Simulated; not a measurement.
# From PBEsol to G0W0: ReSe2 (layers cut from the bulk crystal), part 2 of 2

Aim: the quasiparticle gap of ReSe2 (layers cut from the bulk crystal), starting from PBEsol.

PBEsol, then G0W0 on it, plane waves, PAW. Known limits of the many-body steps: finite bands, screening cutoff and k mesh; no spin-orbit coupling in G0W0; no spin polarisation; screening cutoff under 40 eV in some runs.

So far. Step 2 (The PBEsol band structure): Over mesh and path the gap is 1.292 eV, from k = (0.100, 0.000, 0.000) to k = Γ. The least direct gap found is 1.315 eV, at k = (0.050, 0.000, 0.000). On the 4×4×1 mesh alone the same run gives 1.323 eV, so that mesh misses an edge of PBEsol: 1.323 − 1.292 = +0.031 eV. The program's warnings for this run: xc potential rough in thin density.

## 3. One-shot GW

G0W0 replaces the xc potential by a self-energy built once from the orbitals of the start. Levels are corrected in the window of bands that the input names, at points of the mesh.

This step: G0W0 on PBEsol, plane waves, PAW; PAW set soft_1.

File input.yaml:

```yaml
crystal:
  lattice:
    - [6.5168608899, -0.0687736726, 0.0]
    - [-3.2676615932, 5.8562068864, 0.0]
    - [0.0, 0.0, 30.8]
  atoms:
    - { symbol: Se, position: [0.9771816701, 0.3358341485, 0.445517196] }
    - { symbol: Se, position: [0.4865001905, 0.3878911192, 0.4386807865] }
    - { symbol: Se, position: [0.9872324562, 0.8465775793, 0.4594047552] }
    - { symbol: Se, position: [0.4805923478, 0.8814252825, 0.4536492854] }
    - { symbol: Re, position: [0.2021173185, 0.234041881, 0.4993166992] }
    - { symbol: Re, position: [0.6500650875, 0.2616883945, 0.497913531] }
    - { symbol: Re, position: [0.1481542775, 0.6246665988, 0.502086469] }
    - { symbol: Re, position: [0.5961020465, 0.6523131123, 0.5006833008] }
    - { symbol: Se, position: [0.8109869088, 0.039777414, 0.5405952448] }
    - { symbol: Se, position: [0.3176270172, 0.0049297109, 0.5463507146] }
    - { symbol: Se, position: [0.3117191745, 0.4984638741, 0.5613192135] }
    - { symbol: Se, position: [0.8210376949, 0.5505208449, 0.554482804] }
  periodic: [true, true, false]
kpoints:
  mp_grid: { grid: [2, 2, 1] }
hamiltonian:
  xc: pbesol
  pseudopotentials: { kind: paw, paw: { folder: soft_1 }, xc_functional: pbe }
scf:
  occupations: { method: fixed }
  convergence: { dr2_threshold: 1.0e-10 }
gw:
  n_empty_bands: 938
  ecut_chi: 50.0
  qp_bands: [v4, c4]
  qp_kpoints: band_edges
  screening: { model: contour_deformation }
```

Started as:

```bash
> dft run input.yaml --threads 4 --pin off --max-ram 17510MiB --backend cpu --events-out ev --progress --plain --runs-dir out
```

Numbers of over 12 decimals in the logs are rounded to 6 here.

What it wrote:

```text
[...]
Crystal: 12 atoms, lattice volume = 1168.532 Å³
Basis set: ecut = 420 eV, 22787 PW (Γ)
Bands: 113, of which v1, the nominal top of the filled ones, is band 94 counted from 1 (93 counted from 0)
Symmetry: 2 space group operations
[...]
k-points: 4
[...]
SCF iter   1: F=—  HF=-86353.722678 eV  |F-HF|=—  |Δ(HF+E_count)|=         —  Δρ=1.65e-2  dr2=7.26e0  ethr=3.10e-3  ⟨swp⟩=7.0  Hψ=1799  notcnv=0  defer=60
[...]
SCF iter  16: F=-86351.989511 eV  HF=-86351.989511 eV  |F-HF|=3.49e-10  |Δ(HF+E_count)|=    0.00e0  Δρ=1.77e-8  dr2=6.00e-12  ethr=1.00e-12  ⟨swp⟩=2.8  Hψ=807  notcnv=0
SCF 1 converged in 16 iterations: F = -86351.989511 eV  dr2 = 6.00e-12
[...]
NSCF: frozen V_eff on 4 k-points
G₀W₀ screening: q 1/4
[... further progress lines ...]
[...]
SCF converged after 16 iterations
Free energy (F): -86351.989511 eV
[...]
Internal energy: -86351.989511 eV  (E = F + TS)
E sigma→0 (E₀):  -86351.989511 eV
Fermi energy:    -5.070619 eV
[...]
--- Band table (eV) ---
  k-point 0: bands = [... 90 lower, -5.5298, -5.5260, -5.1224, -5.0706, -3.7529, -3.1648, -3.0237, -2.9575, ... 15 higher]
  k-point 1: bands = [... 90 lower, -6.0282, -5.8534, -5.5215, -5.1483, -3.6811, -3.4091, -3.2456, -3.1614, ... 15 higher]
  k-point 2: bands = [... 90 lower, -5.8165, -5.7369, -5.6973, -5.4298, -3.5143, -3.4594, -3.4479, -3.3209, ... 15 higher]
  k-point 3: bands = [... 90 lower, -5.9847, -5.9016, -5.5963, -5.5393, -3.5861, -3.3164, -3.2619, -3.1264, ... 15 higher]
  ° read free of the cell's end (the report's vacuum.weakly_bound_levels)
--- G₀W₀: contour deformation, 7 samples at zero and on the imaginary axis and 1 off it, 4 q-points, 938 empty bands' worth ---
  eigenvalues of the whole cell's RPA ε∞ on this k-mesh (on a slab, of 1 + 4πα/V) = 1.1708, 3.9617, 4.3772; static W/v taken at q = 0 is 0.448131
  gw.qp_kpoints: band_edges: 4 of 4 stored k-points solved, in 1 pass; an edge of the gap read off the rows below is read off those points alone
    ik  band        ε_KS         Σx   Σc(E_QP)       V_xc       Z   E_QP_lin       E_QP  E_QP is
     0    91     -5.5298   -19.3432     1.9162   -17.4295  0.7320    -5.5273    -5.5273  root
     0    92     -5.5260   -21.7500     1.7172   -20.1987  0.7250    -5.3608    -5.3601  root
     0    93     -5.1224   -20.8264     1.8211   -19.1294  0.7334    -4.9988    -4.9984  root
     0    94     -5.0706   -21.3390     1.5686   -19.9334  0.7283    -4.9083    -4.9076  root
     0    95     -3.7529   -15.0588    -2.8872   -18.7130  0.7343    -2.9630    -2.9858  root
     0    96     -3.1648   -15.1666    -3.2050   -19.1768  0.7316    -2.3314    -2.3595  root
     0    97     -3.0237   -16.5905    -3.3269   -20.7847  0.7228    -2.1179    -2.1564  root
     0    98     -2.9575   -15.7233    -3.4239   -19.9680  0.7237    -2.1032    -2.1367  root
     1    91     -6.0282   -19.6192     1.9721   -17.6667  0.7267    -6.0087    -6.0087  root
     1    92     -5.8534   -19.0865     2.0022   -17.0418  0.7249    -5.8960    -5.8959  root
     1    93     -5.5215   -21.4069     1.7882   -19.7785  0.7221    -5.3624    -5.3617  root
     1    94     -5.1483   -21.1348     1.7560   -19.5277  0.7305    -5.0001    -4.9995  root
     1    95     -3.6811   -15.0615    -3.0473   -18.8686  0.7321    -2.8986    -2.9214  root
     1    96     -3.4091   -14.9911    -3.2763   -19.0545  0.7328    -2.5960    -2.6219  root
     1    97     -3.2456   -15.6106    -3.5732   -20.0674  0.7342    -2.3262    -2.3621  root
     1    98     -3.1614   -17.3598    -3.2438   -21.4860  0.7232    -2.2415    -2.2789  root
     2    91     -5.8165   -20.3253     2.0160   -18.3598  0.7203    -5.7661    -5.7660  root
     2    92     -5.7369   -18.9475     1.9625   -16.9459  0.7285    -5.7760    -5.7760  root
     2    93     -5.6973   -20.3799     2.0196   -18.3968  0.7257    -5.6609    -5.6608  root
     2    94     -5.4298   -20.1054     1.8741   -18.3008  0.7292    -5.3605    -5.3603  root
     2    95     -3.5143   -15.8292    -3.0642   -19.6956  0.7300    -2.6856    -2.7122  root
     2    96     -3.4594   -15.5003    -3.4418   -19.7793  0.7321    -2.5919    -2.6222  root
     2    97     -3.4479   -15.4232    -3.1831   -19.4019  0.7307    -2.6256    -2.6523  root
     2    98     -3.3209   -16.5407    -3.3351   -20.7563  0.7295    -2.4052    -2.4405  root
     3    91     -5.9847   -20.5167     2.0099   -18.5744  0.7200    -5.9173    -5.9171  root
     3    92     -5.9016   -19.9802     1.9731   -18.0403  0.7273    -5.8684    -5.8684  root
     3    93     -5.5963   -18.7131     2.0259   -16.6212  0.7301    -5.6624    -5.6622  root
     3    94     -5.5393   -21.0885     1.9182   -19.2809  0.7258    -5.4290    -5.4287  root
     3    95     -3.5861   -15.6696    -3.4047   -19.9328  0.7344    -2.6957    -2.7277  root
     3    96     -3.3164   -14.6947    -3.2785   -18.7478  0.7332    -2.5164    -2.5417  root
     3    97     -3.2619   -16.2806    -3.3239   -20.4588  0.7268    -2.3737    -2.4076  root
     3    98     -3.1264   -15.7832    -3.2781   -19.8812  0.7300    -2.2752    -2.3065  root
```

Run time: 15 min. Hardware: 4 threads of Arm Neoverse V2, shared host; peak memory 13 GiB.

Numbers from this step:

- bands summed: 1032
- plane waves in the screening matrix: 931
- q-points in the mesh: 4
- G0W0 gap over the corrected points: 1.922 eV
- k of the valence top: 0, 0, 0
- k of the conduction bottom: 0, 0, 0
- starting gap on the mesh: 1.318 eV
- Z at the valence top: 0.7283
- Z at the conduction bottom: 0.7343
- least direct G0W0 gap over the corrected points: 1.922 eV

Over all 4 irreducible mesh points the G0W0 gap is 1.922 eV, direct, at k = Γ. The PBEsol gap of this run on the mesh is 1.318 eV. The two states that bound the G0W0 gap lie that far apart at the start, so the correction of the gap is 1.922 − 1.318 = +0.604 eV. The start of this run differs from the step before in mesh (4×4×1 and 2×2×1).

Labels follow the order of the start: v1 is the top filled band, c1 the lowest empty one; levels that stay degenerate share a row, the window can cut a multiplet, doubted levels are not marked in this list, bands outside the window were not corrected, and the list may be a part of the corrected levels. The levels before and after the correction (eV, zero at the valence-band top of each column):

|  | conduction bottom | valence top |
| --- | --- | --- |
| Kohn-Sham | 1.32 | 0.00 |
| G0W0 | 1.92 | 0.00 |

|  | level | occupation | energy (eV) |
| --- | --- | --- | --- |
| Kohn-Sham | Γ v4 | 2 | -0.459 |
| Kohn-Sham | Γ v3 | 2 | -0.455 |
| Kohn-Sham | Γ v2 | 2 | -0.052 |
| Kohn-Sham | Γ v1 | 2 | 0.000 |
| Kohn-Sham | Γ c1 | 0 | 1.318 |
| Kohn-Sham | Γ c2 | 0 | 1.906 |
| Kohn-Sham | Γ c3 | 0 | 2.047 |
| Kohn-Sham | Γ c4 | 0 | 2.113 |
| G0W0 | Γ v4 | 2 | -0.620 |
| G0W0 | Γ v3 | 2 | -0.452 |
| G0W0 | Γ v2 | 2 | -0.091 |
| G0W0 | Γ v1 | 2 | 0.000 |
| G0W0 | Γ c1 | 0 | 1.922 |
| G0W0 | Γ c2 | 0 | 2.548 |
| G0W0 | Γ c3 | 0 | 2.751 |
| G0W0 | Γ c4 | 0 | 2.771 |

The parts of the quasiparticle energy for the two states that bound the G0W0 gap, in eV on the run's own scale (QP = start + Σx + Σc − Vxc, with Σc at the quasiparticle energy):

| edge | k | band | start | Σx | Σc | Vxc | Z | QP |
| --- | --- | --- | --- | --- | --- | --- | --- | --- |
| valence top | Γ | 94 | −5.071 | −21.339 | 1.569 | −19.933 | 0.728 | −4.908 |
| conduction bottom | Γ | 95 | −3.753 | −15.059 | −2.887 | −18.713 | 0.734 | −2.986 |

## 4. Side by side

Each gap is the least one over the points named; times are wall times on shared hosts, not benchmarks. A G0W0 time includes the run's own self-consistent start. Rows marked * are further runs, not shown as steps, whose inputs differ from the G0W0 step on the same start in the columns given; solver thresholds can differ too.

| level | mesh | files, cutoff | bands summed, screening | points | gap (eV) | valence top | conduction bottom | least direct gap (eV) | time |
| --- | --- | --- | --- | --- | --- | --- | --- | --- | --- |
| PBEsol | 4×4×1 | soft_1 PAW, 420 eV | - | mesh and path | 1.292 | (0.100, 0.000, 0.000) | Γ | 1.315 | 68 s |
| G0W0@PBEsol* | 2×2×1 | soft_1 PAW, 420 eV | 487, 28 eV | all 4 irreducible mesh points | 1.862 | Γ | Γ | 1.862 | 3.3 min |
| G0W0@PBEsol | 2×2×1 | soft_1 PAW, 420 eV | 1032, 50 eV | all 4 irreducible mesh points | 1.922 | Γ | Γ | 1.922 | 15 min |

## 5. Outcome

| Quantity | Value |
| --- | --- |
| PBEsol gap over mesh and path | 1.292 eV, from k = (0.100, 0.000, 0.000) to k = Γ |
| G0W0@PBEsol gap over all 4 irreducible mesh points | 1.922 eV, direct, at k = Γ |
| GW settings | 2×2×1 mesh, 938 empty bands, screening to 50 eV, PAW set soft_1 files |
| known limits | finite bands, screening cutoff and k mesh; no spin-orbit coupling in G0W0; no spin polarisation; screening cutoff under 40 eV in some runs |

Over all 4 irreducible mesh points the G0W0 gap is 1.922 eV, direct, at k = Γ. The PBEsol gap of this run on the mesh is 1.318 eV. The two states that bound the G0W0 gap lie that far apart at the start, so the correction of the gap is 1.922 − 1.318 = +0.604 eV. The valence state moves by −4.908 − (−5.071) = +0.163 eV and the conduction state by −2.986 − (−3.753) = +0.767 eV, on the run's own scale; with 487 bands the edge states move by +0.491 and +1.035 eV, so the split between the edges depends on the bands and cutoff. Over mesh and path, PBEsol puts the valence top at k = (0.100, 0.000, 0.000), where no G0W0 correction was computed. The G0W0 gap over the whole zone is therefore not known from this run; at its settings it can only be equal to or under the 1.922 eV found, and no correction is carried over from another point. For the start itself the gap is 1.292 eV over mesh and path and 1.318 eV on the mesh of the G0W0 run, in runs that differ in mesh (4×4×1 and 2×2×1). From 487 bands and 28 eV to 1032 bands and 50 eV the gap moves by 1.922 − 1.862 = +0.060 eV; bands and screening cutoff rise together, so their parts are not told apart. Two runs can't test a law of convergence, so the limit is not known. The G0W0 runs are scalar-relativistic; no run with spin-orbit coupling is shown, so its effect in this cell, which holds Re, is not known. The runs have no spin polarisation, and the cell holds Re; whether a magnetic state lies lower is not shown here. Where d states form a band edge, one-shot GW is known to depend on its start; the orbital character of the edges was not analysed here. No pair of G0W0 runs that differ in the mesh alone is shown (2×2×1 is a supercell whose nearest images lie 13 Å apart), so the error from the mesh is not known here. G0W0 is shown with one set of atomic data (soft_1 PAW), so the error from the files is not known here. A screening cutoff under 40 eV is crude: G0W0@PBEsol with 487 bands at 28 eV. Failed or unusable runs on PBEsol in this series, left out of the table: PBEsol+SOC (4×4×1 mesh, soft_1 PAW files, 420 eV) reached its time limit after 5.2 min.

[Paths, hosts, dates, memory and timing lines, banners, echoed tables and standing remarks are left out of the program output.]

[Logs are printed without paths, hosts, clocks, repeated set-up lines and the standing remarks that a program may print on its own settings, such as how far it seeks lower states.]

[Runs of the session that timed out or met a known fault of the program may be left out.]

[Cells called generated may have been cut or substituted from an entry of the Crystallography Open Database or the Materials Project.]

[Hosts, paths, dates, database ids (printed as entryN), source tags and the programs' standing remarks are cut or masked in the printed files.]
